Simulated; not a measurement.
## K2PdC2 (P-3m1):V_C, thermodynamic levels from a 60-atom cell

Wanted: the transition levels of a vacancy in K2PdC2 (P-3m1), from a cell of 60 host atoms with 1 C taken out.

Method: place-levels on PBEsol runs: charge-transition levels and formation energies with image-charge correction and potential alignment at the atomic sites.

Most raw output is cut from this account.

### 1. Starting point

The cell holds 59 atoms: 24 K, 12 Pd and 23 C. Its edges and angles: a = 10.174 Å, b = 15.261 Å, c = 10.454 Å, α = 90.0°, β = 90.0°, γ = 120.0°. It derives from K2PdC2 (space group P-3m1). Nearest the centre at fractional (0.500, 0.667, 0.311): C54 at 1.27 Å, Pd57 at 1.98 Å, K21 at 2.98 Å, K11 at 2.98 Å, K51 at 2.98 Å, Pd53 at 3.25 Å, K42 at 3.44 Å, K52 at 3.44 Å.

Structure file:

```xyz
59
Lattice="10.1739 0.0000 0.0000 -7.6304 13.2163 0.0000 0.0000 0.0000 10.4545" Properties=species:S:1:pos:R:3 pbc="T T T"
K     2.5435    1.4685    3.7628
K     0.0000    2.9369    1.4645
Pd    0.0000    0.0000    0.0000
C     0.0000    0.0000    3.2486
C     0.0000    0.0000    1.9786
K     2.5435    1.4685    8.9900
K     0.0000    2.9369    6.6917
Pd    0.0000    0.0000    5.2272
C     0.0000    0.0000    8.4759
C     0.0000    0.0000    7.2059
K     0.0000    5.8739    3.7628
K    -2.5435    7.3424    1.4645
Pd   -2.5435    4.4054    0.0000
C    -2.5435    4.4054    3.2486
C    -2.5435    4.4054    1.9786
K     0.0000    5.8739    8.9900
K    -2.5435    7.3424    6.6917
Pd   -2.5435    4.4054    5.2272
C    -2.5435    4.4054    8.4759
C    -2.5435    4.4054    7.2059
K    -2.5435   10.2793    3.7628
K    -5.0869   11.7478    1.4645
Pd   -5.0869    8.8108    0.0000
C    -5.0869    8.8108    3.2486
C    -5.0869    8.8108    1.9786
K    -2.5435   10.2793    8.9900
K    -5.0869   11.7478    6.6917
Pd   -5.0869    8.8108    5.2272
C    -5.0869    8.8108    8.4759
C    -5.0869    8.8108    7.2059
K     7.6304    1.4685    3.7628
K     5.0869    2.9369    1.4645
Pd    5.0869    0.0000    0.0000
C     5.0869    0.0000    3.2486
C     5.0869    0.0000    1.9786
K     7.6304    1.4685    8.9900
K     5.0869    2.9369    6.6917
Pd    5.0869    0.0000    5.2272
C     5.0869    0.0000    8.4759
C     5.0869    0.0000    7.2059
K     5.0869    5.8739    3.7628
K     2.5435    7.3424    1.4645
Pd    2.5435    4.4054    0.0000
C     2.5435    4.4054    3.2486
C     2.5435    4.4054    1.9786
K     5.0869    5.8739    8.9900
K     2.5435    7.3424    6.6917
Pd    2.5435    4.4054    5.2272
C     2.5435    4.4054    8.4759
C     2.5435    4.4054    7.2059
K     2.5435   10.2793    3.7628
K     0.0000   11.7478    1.4645
Pd    0.0000    8.8108    0.0000
C     0.0000    8.8108    1.9786
K     2.5435   10.2793    8.9900
K     0.0000   11.7478    6.6917
Pd    0.0000    8.8108    5.2272
C     0.0000    8.8108    8.4759
C     0.0000    8.8108    7.2059
```

Known beforehand: the electronic dielectric constant, (3.61, 3.61, 9.37), and the static one, (6.18, 6.18, 20.91), computed on the host (DFPT, PBEsol).

The cell's shortest repeat is 10.2 Å.

### 2. What was run first

Levels follow from differences of total energies between charge states, each relaxed by itself.

The atoms start from small random displacements. Forces are taken at one point at (¼, ¼, ¼). The cell holds 1 electron more than the neutral one, with a uniform background that keeps it neutral on the whole. The electron count is odd, so at least one spin is unpaired; this run locks the moment at 1 μB.

One of the inputs; charge, spin and start change from state to state.

Contents of qm1_M1.relax/input.yaml:

```yaml
crystal:
  lattice:
    - [5.08693796, -3.0e-08, 0.0]
    - [-2.54346896, 4.40541752, 0.0]
    - [0.0, 0.0, 5.22724603]
  atoms:
    - { symbol: K, position: [0.66666667, 0.33333333, 0.71983697] }
    - { symbol: K, position: [0.33333333, 0.66666667, 0.28016303] }
    - { symbol: Pd, position: [0.0, 0.0, 0.0] }
    - { symbol: C, position: [0.0, 0.0, 0.62147987] }
    - { symbol: C, position: [0.0, 0.0, 0.37852013] }
  supercell: [2, 3, 2]
  defects: [{ vacancy: 53 }]
total_charge: -1
basis:
  ecutwfc: 420
  xc_grid: 2
hamiltonian:
  xc: pbesol
kpoints:
  mp_grid: { grid: [1, 1, 1], shift: [0.25, 0.25, 0.25] }
magnetization:
  spin_polarized: true
  initial_magnetization: 1
  spin_locking: { lock_magnetization: hard }
scf:
  occupations: { method: fixed }
  max_iter: 100
output:
  forces: true
  charged_corrections: { epsilon: [3.61, 3.61, 9.37], static_epsilon: [6.18, 6.18, 20.91] }
relax:
  f_tol: 0.02
  max_steps: 80
  random_displacement: { seed: 361 }
checkpoint:
  write: "../qm1_M1.relax.run"
  compress: false
  write_wavefunctions: true
  write_every: 100000
```

Launch:

```
$ dft run input.yaml --threads 4 --pin off --max-ram 6594MiB --backend cpu --events-out ev --progress --plain --runs-dir out
```

The run of this state that the levels use, under PBEsol:

Contents of qm1_M1.point/input.yaml:

```yaml
crystal:
  checkpoint: "../qm1_M1.relax.run"
  host: checkpoint
total_charge: -1
basis:
  ecutwfc: 420
  xc_grid: 2
hamiltonian:
  xc: pbesol
kpoints:
  mp_grid: { grid: [1, 1, 1], shift: [0.25, 0.25, 0.25] }
magnetization:
  spin_polarized: true
  initial_magnetization: 1
  spin_locking: { lock_magnetization: hard }
scf:
  occupations: { method: fixed }
  max_iter: 100
output:
  forces: true
  eigenvalues: true
  charged_corrections:
    epsilon: [3.61, 3.61, 9.37]
    static_epsilon: [6.18, 6.18, 20.91]
    defect_position: [0.5, 0.666667, 0.310098]
  eigenstates: { localisation: true }
  populations: true
  efg: {}
checkpoint:
  read: "../qm1_M1.relax.run"
  write: "../qm1_M1.point.run"
  compress: false
  write_wavefunctions: false
  write_every: 100000
```

Relaxations under PBEsol at one point at (¼, ¼, ¼); times on 4 threads of Arm Neoverse V2, shared host:

```
charge  moment (μB)  occupations    outcome  steps  largest displacement against the far atoms (Å)     time
    −1            1        fixed  converged      6                                            0.31  6.4 min
     0            0        fixed  converged      6                                            0.29  3.4 min
    +1            1        fixed  converged      7                                            0.20  8.7 min
    +2            0        fixed  converged      7                                            0.17  3.5 min
```

Single points under PBEsol at one point at (¼, ¼, ¼); times on 4 threads of Arm Neoverse V2, shared host:

```csv
charge,moment (μB),occupations,outcome,time
−1,1,fixed,converged,41 s
0,0,fixed,converged,26 s
+1,1,fixed,converged,44 s
+2,0,fixed,converged,28 s
```

Distances (Å) from the ideal centre to the nearest atoms after relaxation with PBEsol:

| charge | moment (μB) | 1. | 2. | 3. | 4. | 5. | 6. |
| --- | --- | --- | --- | --- | --- | --- | --- |
| −1 | 1 | C 0.96 | Pd 1.93 | K 2.80 | K 2.85 | K 2.85 | Pd 2.97 |
| 0 | 0 | C 1.04 | Pd 1.99 | K 2.87 | K 2.89 | K 2.89 | Pd 2.97 |
| +1 | 1 | C 1.17 | Pd 2.00 | K 2.98 | K 2.98 | K 3.00 | Pd 3.06 |
| +2 | 0 | C 1.30 | Pd 1.99 | K 3.04 | K 3.05 | K 3.06 | Pd 3.14 |

### 3. Levels against the band edges, PBEsol

A charged cell interacts with its images and the background, and its potential has another zero than the host's. place-levels removes the first by a point-charge model, screened by the static dielectric constant since the ions have relaxed around the charge, and the second by comparing potentials at atoms far from the defect.

The host is a run of the defect-free crystal in the same cutoffs, grids and k-points, so that basis and sampling errors cancel in part in the differences. The host is run in a cell of 5 atoms on a matching mesh. Its band edges are searched through the zone by a band path, so the gap is smaller than, or equal to, that on the mesh. Chemical potentials are energies per atom of C (diamond), run with the same functional and cutoff. Carbon is taken as diamond, which semilocal functionals can put about 0.1 eV an atom over graphite.

Contents of levels.point.yaml:

```yaml
host:
  run: host.point.run
states: [qm1_M1.point.run, q0.point.run, qp1_M1.point.run, qp2.point.run]
geometry_from:
  qm1_M1.point.run: qm1_M1.relax.run
  q0.point.run: q0.relax.run
  qp1_M1.point.run: qp1_M1.relax.run
  qp2.point.run: qp2.relax.run
  host.point.run: host.relax.run
chemical_potentials:
  C:
    energy: -246.667945
    dataset: <sha256 of the dataset>
```

Launch:

```
$ dft place-levels levels.point.yaml -- --threads 4 --pin off --max-ram 6594MiB
```

Elapsed: 0.2 s, on 4 threads of Arm Neoverse V2, shared host.

Levels between the charges placed, in eV above the valence top:

|  | gap (eV) | (+2/+1) | (+1/0) | (0/−1) |
| --- | --- | --- | --- | --- |
| PBEsol | 1.34 | 0.00 | 0.54 | 1.00 |

Corrections by state:

| charge | moment (μB) | image terms and alignment (eV) | band filling (eV) | ε used | over the lowest of its charge, as the program ranks them, band filling apart (eV) |
| --- | --- | --- | --- | --- | --- |
| +2 | 0.0 | 0.181 | -0.440 | principal values (6.18, 6.18, 20.91) | 0.000 |
| +1 | 1.0 | 0.022 | - | principal values (6.18, 6.18, 20.91) | 0.000 |
| 0 | 0.0 | 0.000 | - | - | 0.000 |
| −1 | 1.0 | 0.235 | - | principal values (6.18, 6.18, 20.91) | 0.000 |

From the program's caveats on the states, each cut to its opening words:

- charge +2, +1 (1 μB), −1 (1 μB): how wide its charge is, is not read beside other atoms or cores, and a band state would take no correction
- charge +2: a band-filling correction moves a carrier to the host's band edge, which changes its energy by -0.440 eV
- charge +2: the far atoms show a dipole or second moment of the defect's charge, for which the correction takes or leaves out 0.144 eV: further moments aren't read, and [...]
- charge +2: its displacements don't fall off away from the defect: farther atoms stand 0.025 Å off the host's places
- charge +1 (1 μB): the far atoms show a dipole or second moment of the defect's charge, for which the correction takes or leaves out 0.06 eV: further moments aren't read, and the [...]
- charge −1 (1 μB): its displacements don't fall off away from the defect: farther atoms stand 0.035 Å off the host's places

Chemical potentials of the elements' reference phases, run alike. Formation energies (elemental references), with the Fermi level at the valence top and at the conduction bottom (gap 1.34 eV):

```
charge  at valence top (eV)  at conduction bottom (eV)  correction included (eV)
    +2                 3.96                       6.64                     -0.26
    +1                 3.96                       5.30                      0.02
     0                 4.50                       4.50                      0.00
    −1                 5.51                       4.17                      0.24
```

```tsv
Fermi level (eV)	lowest formation energy (eV)
0.00	3.96
0.12	4.08
0.24	4.21
0.37	4.33
0.49	4.45
0.61	4.50
0.73	4.50
0.85	4.50
0.98	4.50
1.10	4.41
1.22	4.29
1.34	4.17
```

Transition levels lie at 0.00 eV (+2/+1), 0.54 eV (+1/0) and 1.00 eV (0/−1) above the valence top.

### 4. What a wrong or other choice does

In this try the input is made faulty on purpose, to show what that does.

A choice is tested by changing it alone.

levels.try0.yaml is levels.point.yaml with these lines changed:

```diff
+epsilon: [3.61, 3.61, 9.37]
+static_epsilon: [3.61, 3.61, 9.37]
```

Launch:

```
$ dft place-levels levels.try0.yaml -- --threads 4 --pin off --max-ram 6594MiB
```

Run time: 0.19 s. Hardware: 4 threads of Arm Neoverse V2, shared host.

The change: the electronic dielectric constant for relaxed ions.

Levels in eV above the valence top; the changed ones are not the defect's:

```csv
,gap (eV),(+2/+1),(+1/0),(0/−1)
changed,1.34,0.00,0.44,1.10
as set up,1.34,0.00,0.54,1.00
```

The largest shift is 0.11 eV, band-filling terms included.

### 5. What a wrong or other choice does

The levels are placed again with one choice changed, to see how much they rest on it.

levels.try1.yaml is levels.point.yaml with these lines changed:

```diff
+epsilon: 6.6
+static_epsilon: 12.34
```

Launch:

```
$ dft place-levels levels.try1.yaml -- --threads 4 --pin off --max-ram 6594MiB
```

Elapsed: 0.2 s, on 4 threads of Arm Neoverse V2, shared host.

The change: single dielectric constants in place of the tensors, a third over their means.

Levels in eV above the valence top; the changed ones are not the defect's:

```
           gap (eV)  (+2/+1)  (+1/0)  (0/−1)
  changed      1.34     0.00    0.47    0.99
as set up      1.34     0.00    0.54    1.00
```

The largest shift is 0.07 eV, band-filling terms included.

### 6. Summary of results

* gap of the host: 1.34 eV (PBEsol)
* level (plus 2/plus 1): 0.00 eV above the valence top (-0.44 eV above the valence top without the band-filling term)
* level (plus 1/0): 0.54 eV above the valence top
* level (0/minus 1): 1.00 eV above the valence top
* lowest of the charges placed, just above the valence top (0.02 eV): +1
* lowest of the charges placed, just below the conduction bottom (0.02 eV): −1
* lowest formation energy at mid-gap of the charges run, elemental references: 4.50 eV

In words: Of the charges placed (−1, 0, +1 and +2), the lowest changes at 0.54 eV (+1/0) and 1.00 eV (0/−1) above the valence top, in a gap of 1.34 eV. Charges below −1 were not placed, so these runs say nothing of levels that involve them. States placed: +2 at 0 μB; +1 at 1 μB; 0 at 0 μB; −1 at 1 μB. Other spin states or structures, where not listed, weren't placed. The program finds carriers beyond a band edge of the host and adds a band-filling term at charge +2 (-0.44 eV); steps to such a charge show no bound level, and a defect level inside a band would be read the same way. Charge 0 and +2 ran without spin polarisation alone, with filled and empty levels under 1 eV apart; a triplet, if lower, would move its levels. What this leaves open: one k-point off the zone centre stands for the whole zone; PBEsol makes the gap too small and tends to spread out bound carriers; spin–orbit coupling, which can matter with heavy atoms, is left out.

[Logs are printed without paths, hosts, clocks, repeated set-up lines and the standing remarks that a program may print on its own settings, such as how far it seeks lower states.]

[Hosts, paths, dates, database ids (printed as entryN), source tags and the programs' standing remarks are cut or masked in the printed files.]

[Where a table of states has a column of steps, it counts the stored structures, which are thinned; the runs took as many ionic steps or more.]

[A defect's name tells the site on which it was built; relaxed atoms can leave that site.]

[For some hosts the program warned that the k-mesh of the response run may be too coarse for force constants and the static dielectric constant; such warnings are not shown here.]
